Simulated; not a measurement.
# H_i (bond centre, by Br) in KBr (Fm-3m), charge −1, part 2 of 2

How does the lattice of KBr (Fm-3m) respond to H_i (bond centre, by Br) at charge −1, and which states lie at the filling edge? The model is a cell of 54 host atoms with 1 H put in.

Plane-wave PAW DFT, PBEsol; relaxation and single points of a defect supercell at fixed charge in a uniform background.

So far: Set-up; Geometry, PBEsol.

**3. Single point**

Level of this step: plane-wave PAW DFT, PBEsol; single point of a charged defect supercell on the structure relaxed with PBEsol; PAW set soft_1.

Defect states can disperse in a cell of this size, so the energy is taken again at a 2×2×2 shifted mesh, on the relaxed structure. This run also reports how far each state near the gap is spread.

The sampling is now a 2×2×2 shifted mesh.

File qm1.point/input.yaml:

```yaml
crystal:
  checkpoint: "../qm1.relax.run"
  host: checkpoint
total_charge: -1
basis:
  ecutwfc: 420
  xc_grid: 2
hamiltonian:
  xc: pbesol
  pseudopotentials: { kind: paw, paw: { folder: soft_1 }, xc_functional: pbe }
kpoints:
  mp_grid: { grid: [2, 2, 2], shift: [0.5, 0.5, 0.5] }
scf:
  occupations: { method: fermi_dirac, width: 0.01 }
  max_iter: 100
output:
  forces: true
  eigenvalues: true
  charged_corrections:
    epsilon: 2.62
    static_epsilon: 5.31
    defect_position: [0.419058, 0.580942, 0.580942]
  eigenstates: { localisation: true }
  populations: true
  band_densities: [{ bands: [v1, v1] }, { bands: [c1, c1] }]
  write_density: true
  write_potential: true
  volumetric_format: npy
checkpoint:
  read: "../qm1.relax.run"
  write: "../qm1.point.run"
  compress: false
  write_wavefunctions: false
  write_every: 100000
```

On the command line:

```console
dft run input.yaml --threads 8 --pin off --max-ram 15073MiB --backend cpu --events-out ev --progress --plain --runs-dir out
```

Numbers of over 12 decimals in the logs are rounded to 6 here.

The log of the run:

```text
[...]
crystal.checkpoint: the structure is that of <dir>, a `relax` run, at its step 18: its result, under pbesol at a charge of -1 e; 55 atoms read, 0 with a starting moment; crystal.structure_sha256 for this input is
[...]
Crystal: 55 atoms, lattice volume = 1896.768 Å³
Basis set: ecut = 420 eV, 37117 PW (Γ), exchange–correlation on 192×192×192 points (8 copies of the dense FFT grid, shifted against one another)
Bands: 272, of which v1, the nominal top of the filled ones, is band 217 counted from 1 (216 counted from 0)
Symmetry: 1 space group operations
[...]
k-points: 4 of 8 (time reversal used)
[...]
Stability of the state it starts from, as read at its close in the unpolarized treatment: not read negative (Ritz values of 1 − χ₀K, real part plus size of imaginary part, from 1.0 to 2.1, by its mixing steps under no symmetry)
[...]
iter 1 solved again at ethr=1.13e-7 eV; its pass at ethr=3.10e-3 eV (dr2=4.91e-4 eV) is discarded
[...]
SCF iter   5: F=-114921.740442 eV  HF=-114921.740442 eV  |F-HF|=2.72e-8  |Δ(HF+E_count)|=   2.53e-7  Δρ=8.92e-7  dr2=1.86e-8  ethr=2.30e-11  ⟨swp⟩=22.5  Hψ=8611  notcnv=0
SCF 1 converged in 5 iterations: F = -114921.740442 eV  dr2 = 1.86e-8
[...]
SCF converged after 5 iterations
Free energy (F): -114921.740442 eV
[...]
Internal energy: -114921.740442 eV  (E = F + TS)
E sigma→0 (E₀):  -114921.740442 eV
Fermi energy:    4.755900 eV
[...]
--- Forces (eV/Å), atoms counted from 1 ---
  atom   1  K     -0.00179160    -0.00064547    -0.00055128
  atom   2  Br    -0.00061148    -0.00057855     0.00001727
  [... 9 atoms left out ...]
  atom  12  Br     0.00081133    -0.00065611    -0.00105592
  [... 3 atoms left out ...]
  atom  16  Br     0.00057717    -0.00071741    -0.00076927
  [... 11 atoms left out ...]
  atom  28  Br    -0.00072667    -0.00119339    -0.00070692
  atom  29  K      0.00004757    -0.00055083     0.00254053
  atom  30  Br     0.00476120     0.00412094     0.00042426
  [... 2 atoms left out ...]
  atom  33  K      0.00051938     0.00123024    -0.00032831
  [... 1 atom left out ...]
  atom  35  K     -0.00454860     0.00369431     0.00405420
  [... 11 atoms left out ...]
  atom  47  K      0.00278638    -0.00397120     0.00271523
  [... 3 atoms left out ...]
  atom  51  K      0.00409408     0.00259970    -0.00443317
  [... 3 atoms left out ...]
  atom  55  H     -0.00270426    -0.00348483    -0.00307537
  max |Σ_I F_I| component: 1.01e-5 eV/Å
--- Charged-cell corrections in eV (Makov–Payne, q = -1.000 e, ε = 2.620 of the electrons, 5.310 with the ions) ---
[...]
E_corr1          = +0.641193  (monopole, q²α_M/2εL)
  F Makov-Payne    = n/a  (the rows are of the electrons' constant alone; dft place-levels tells what screens the charge)
[...]
--- Band table (eV) ---
[...]
[... further k-points left out ...]
--- Löwdin populations: 55 sites ---
  site symbol       q [e]
     0      K      8.2872
     1     Br      7.6657
  [... 9 atoms left out ...]
    11     Br      7.6660
  [... 3 atoms left out ...]
    15     Br      7.6660
  [... 11 atoms left out ...]
    27     Br      7.6664
    28      K      8.2870
    29     Br      7.6664
  [... 2 atoms left out ...]
    32      K      8.2870
  [... 1 atom left out ...]
    34      K      8.2941
  [... 11 atoms left out ...]
    46      K      8.2941
  [... 3 atoms left out ...]
    50      K      8.2941
  [... 3 atoms left out ...]
    54      H      1.6456
  spilling = 0.003724 (of n_electrons = 434.000000)
--- Band densities, each state counted as filled ---
  window                                       electrons  max residual (eV)  cut levels
  bands: [v1, v1]                               2.000000             3.0e-9           0
  bands: [c1, c1]                               2.000000             3.5e-4           0
```

The job ended after 71 s (8 threads of Arm Neoverse V2, shared host; peak memory 8.4 GiB; 9.3 min of CPU time).

Reading the cycles: dr2 is the Hartree energy of the density residual (eV), the measure of convergence; HF is the Harris–Foulkes estimate of the energy, which meets the free energy F at convergence.

Under PBEsol at a 2×2×2 shifted mesh the largest force component on this structure is 0.01 eV/Å.

From eigenstates.tsv, first k-point; energies on the run's zero. The participation number counts the atoms that a state is spread over, of 55; bands count from 0.

| spin | band | energy (eV) | occupation | participation | largest share on | share |
| --- | --- | --- | --- | --- | --- | --- |
| both | 211 | 1.079 | 2.00 | 9.5 | Br28 | 0.24 |
| both | 212 | 1.080 | 2.00 | 9.5 | Br28 | 0.24 |
| both | 213 | 1.131 | 2.00 | 5.3 | Br28 | 0.40 |
| both | 214 | 1.199 | 2.00 | 7.8 | Br46 | 0.27 |
| both | 215 | 1.199 | 2.00 | 7.7 | Br34 | 0.28 |
| both | 216 | 3.786 | 2.00 | 1.9 | H55 | 0.72 |
| both | 217 | 5.699 | 0.00 | 53.3 | K7 | 0.02 |
| both | 218 | 6.746 | 0.00 | 52.3 | K5 | 0.03 |
| both | 219 | 7.091 | 0.00 | 49.1 | K45 | 0.03 |
| both | 220 | 7.091 | 0.00 | 49.2 | K29 | 0.03 |
| both | 221 | 7.116 | 0.00 | 48.8 | K1 | 0.03 |

Under PBEsol at the first k-point of a 2×2×2 shifted mesh, the highest filled state is spread over 2 of 55 atoms, and the lowest empty one, 1.91 eV above it, is spread over 53 of 55 atoms.

Löwdin populations of the atoms near the centre, and their excess over far atoms of the same element, which can also hold differences between inequivalent host sites (the log counts sites from 0):

| atom | distance from the centre (Å) | electrons | excess |
| --- | --- | --- | --- |
| K35 | 1.51 | 8.294 | 0.008 |
| Br28 | 1.83 | 7.666 | 0.001 |
| H55 | 2.28 | 1.646 | - |
| K47 | 3.37 | 8.294 | 0.008 |
| K51 | 3.37 | 8.294 | 0.008 |
| Br12 | 3.70 | 7.666 | 0.000 |
| Br16 | 3.70 | 7.666 | 0.000 |
| K33 | 3.71 | 8.287 | 0.001 |

Smooth density of the highest filled band in the ac plane at fractional y = 0.581, through the centre, with atoms of H within 0.45 Å of it.

Values in units of 1e-1 Å⁻³, 13 rows by 16 columns, each cell a mean:
```
0.0 0.0 0.0 0.0 0.0 0.0 0.0 0.0 0.0 0.0 0.0 0.0 0.0 0.0 0.0 0.0
0.0 0.0 0.0 0.0 0.0 0.0 0.0 0.0 0.0 0.0 0.0 0.0 0.0 0.0 0.0 0.0
0.0 0.0 0.0 0.0 0.0 0.0 0.0 0.0 0.0 0.0 0.0 0.0 0.0 0.0 0.0 0.0
0.0 0.0 0.0 0.0 0.0 0.0 0.0 0.1 0.1 0.1 0.0 0.0 0.0 0.0 0.0 0.0
0.0 0.0 0.0 0.0 0.0 0.0 0.0 0.2 1.5 1.7 0.3 0.0 0.0 0.0 0.0 0.0
0.0 0.0 0.0 0.0 0.0 0.0 0.0 0.1 1.6 6.7 1.5 0.1 0.0 0.0 0.0 0.0
0.0 0.0 0.0 0.0 0.0 0.0 0.0 0.0 0.1 0.6 0.6 0.1 0.0 0.0 0.0 0.0
0.0 0.0 0.0 0.0 0.0 0.0 0.0 0.0 0.0 0.0 0.0 0.0 0.0 0.0 0.0 0.0
0.0 0.0 0.0 0.0 0.0 0.0 0.0 0.0 0.0 0.0 0.0 0.0 0.0 0.0 0.0 0.0
0.0 0.0 0.0 0.0 0.0 0.0 0.0 0.0 0.0 0.0 0.0 0.0 0.0 0.0 0.0 0.0
0.0 0.0 0.0 0.0 0.0 0.0 0.0 0.0 0.0 0.0 0.0 0.0 0.0 0.0 0.0 0.0
0.0 0.0 0.0 0.0 0.0 0.0 0.0 0.0 0.0 0.0 0.0 0.0 0.0 0.0 0.0 0.0
0.0 0.0 0.0 0.0 0.0 0.0 0.0 0.0 0.0 0.0 0.0 0.0 0.0 0.0 0.0 0.0
```
Columns run along a (13.9 Å), rows up along c (13.9 Å). Atoms in or near the plane, at fractional coordinates: H at (0.58, 0.58).

Smooth density of the lowest empty band in the ac plane at fractional y = 0.581, through the centre, with atoms of H within 0.45 Å of it.

Values in units of 1e-3 Å⁻³, 13 rows by 16 columns, each cell a mean:
```
1.1 0.9 1.4 1.4 1.1 0.5 0.3 0.6 1.0 1.2 1.1 0.8 1.2 1.8 2.0 1.8
1.0 0.4 0.6 1.2 1.3 0.8 0.3 0.3 0.7 1.2 1.1 0.6 0.4 0.9 1.8 1.9
1.1 0.5 0.7 0.5 1.1 1.0 0.5 0.2 0.3 0.8 1.0 0.6 0.6 0.6 0.8 1.5
0.6 0.7 0.5 0.6 0.8 0.5 0.3 0.1 0.2 0.2 0.4 0.5 0.6 0.5 0.6 0.8
0.7 0.8 1.2 1.2 1.1 0.7 0.2 0.2 1.3 1.5 0.2 0.3 0.8 1.1 1.1 1.1
0.8 0.5 0.8 1.1 1.1 0.8 0.4 0.1 1.5 6.8 1.3 0.1 0.5 0.9 1.2 1.1
0.6 0.4 0.6 0.5 0.8 0.6 0.3 0.2 0.1 0.5 0.5 0.1 0.2 0.3 0.6 0.9
0.4 0.5 0.5 0.4 0.6 0.3 0.2 0.3 0.3 0.3 0.2 0.2 0.4 0.4 0.3 0.3
0.3 0.8 1.4 1.4 1.3 0.5 0.3 0.5 0.7 0.9 0.7 0.5 0.9 0.9 0.7 0.5
0.7 0.7 1.5 2.1 2.0 1.3 0.6 0.6 1.0 1.2 1.1 0.8 0.8 1.2 1.3 1.1
0.7 0.3 0.6 1.4 2.0 1.4 0.5 0.5 0.6 1.2 1.2 0.6 0.5 0.5 1.2 1.4
1.0 0.5 0.6 0.4 1.0 1.0 0.6 0.6 0.3 0.8 1.0 0.8 0.5 0.5 0.6 1.1
0.5 0.9 0.8 0.6 0.6 0.3 0.4 0.6 0.5 0.8 0.6 0.5 1.0 0.9 1.0 1.0
```
Columns run along a (13.9 Å), rows up along c (13.9 Å). Atoms in or near the plane, at fractional coordinates: H at (0.58, 0.58).

Electrostatic potential energy in the ac plane at fractional y = 0.581, through the centre, with atoms of H within 0.45 Å of it. With pseudopotentials it is smooth inside the atoms' cores, unlike the true potential.

Ten even steps from '0' (-4.8 eV) to '9' (7.6 eV), each cell a mean:
```
655578999999876567899999876545788999987
887788999999998888899999998877889999999
998778999999999876799999999987789999999
998533689999999864468999999985336899999
888620058998889986568998889986200588888
677874357888766788889987667788743578876
125788888987521258999997411368888888764
202578999998630015899998510026899999875
654578999999864225799989963235789999987
887788999999998777899502899777889999999
998778999999999989999952699999899999999
998533689999999877899999999999877899999
898620058988889864479998888999753578988
678874357887667876567887422478875567876
235788888886423678888987500036899888875
312578999987521367899998752125789999986
755578899998765567899999987667789999998
988788999999988778899999999988899999999
998778999999999877899999999988889999999
998533689999999853368999999985336899999
888620158888888862005888888886200588888
667874357887667886435787666788643578876
125788888886423578888887631257888888763
202578999987531357899998752025789999875
```
Columns run along a (13.9 Å; values clipped at the 3rd and 97th percentile), rows up along c (13.9 Å). Atoms in or near the plane, at fractional coordinates: H at (0.58, 0.58).

From the caveats of place-levels on the PBEsol run of this state at a 2×2×2 shifted mesh, each cut to its opening words:

- charge −1: its alignment with the host at atomic sites is doubtful: the cell is too small to show whether the defect's potential has decayed: take a larger one
- charge −1: its displacements don't fall off away from the defect: farther atoms stand 0.037 Å off the host's places

**4. Outcome**

- charge: −1
- total moment: none, the run has no spin polarisation
- energy gained in the first finished relaxation of this state as set up: 4.16 eV, from the start as set up
- largest displacement from the places given at the start: 2.28 Å
- neighbours of H55: K 2.51, K 2.51, K 2.51, K 2.51, Br 3.20, Br 3.20, Br 3.20, Br 3.21 Å
- correction by place-levels, image charge and alignment (PBEsol): 0.28 eV
- highest filled state at the first k-point: spread over 2 of 55 atoms
- lowest empty state at the first k-point: 1.91 eV above it, spread over 53 of 55 atoms

In words: At charge −1 the cell relaxes by 4.16 eV from its start (a figure that depends in part on that start) in its first finished relaxation; after the last one (PBEsol) atoms stand up to 2.28 Å from the places given at the start; at the first k-point the highest filled state is spread over 2 of 55 atoms and the lowest empty one lies 1.91 eV above it. place-levels (PBEsol) holds charge −1 at 0 μB, and puts (0/−1) at 2.77 eV (no change of the lowest state) above the valence top, with a gap of 4.34 eV. The energy fell by 4.163 eV from the randomly displaced start; against the sites as typed, H55 ends farthest off, by 2.28 Å. H55 ends 2.28 Å from where it was put, so the defect's name tells the start alone. Against a neutral run at the same places, place-levels reads the difference in charge as narrow (0.96 Å where it is widest against the cell, wide from 1.96 Å); the carrier so read can be that of either run. Keep in mind: PBEsol makes the gap too small and tends to spread out bound carriers.

[Logs are printed without paths, hosts, clocks, repeated set-up lines and the standing remarks that a program may print on its own settings, such as how far it seeks lower states.]

[Hosts, paths, dates, database ids (printed as entryN), source tags and the programs' standing remarks are cut or masked in the printed files.]

[A defect's name tells the site on which it was built; relaxed atoms can leave that site.]

[For some hosts the program warned that the k-mesh of the response run may be too coarse for force constants and the static dielectric constant; such warnings are not shown here.]
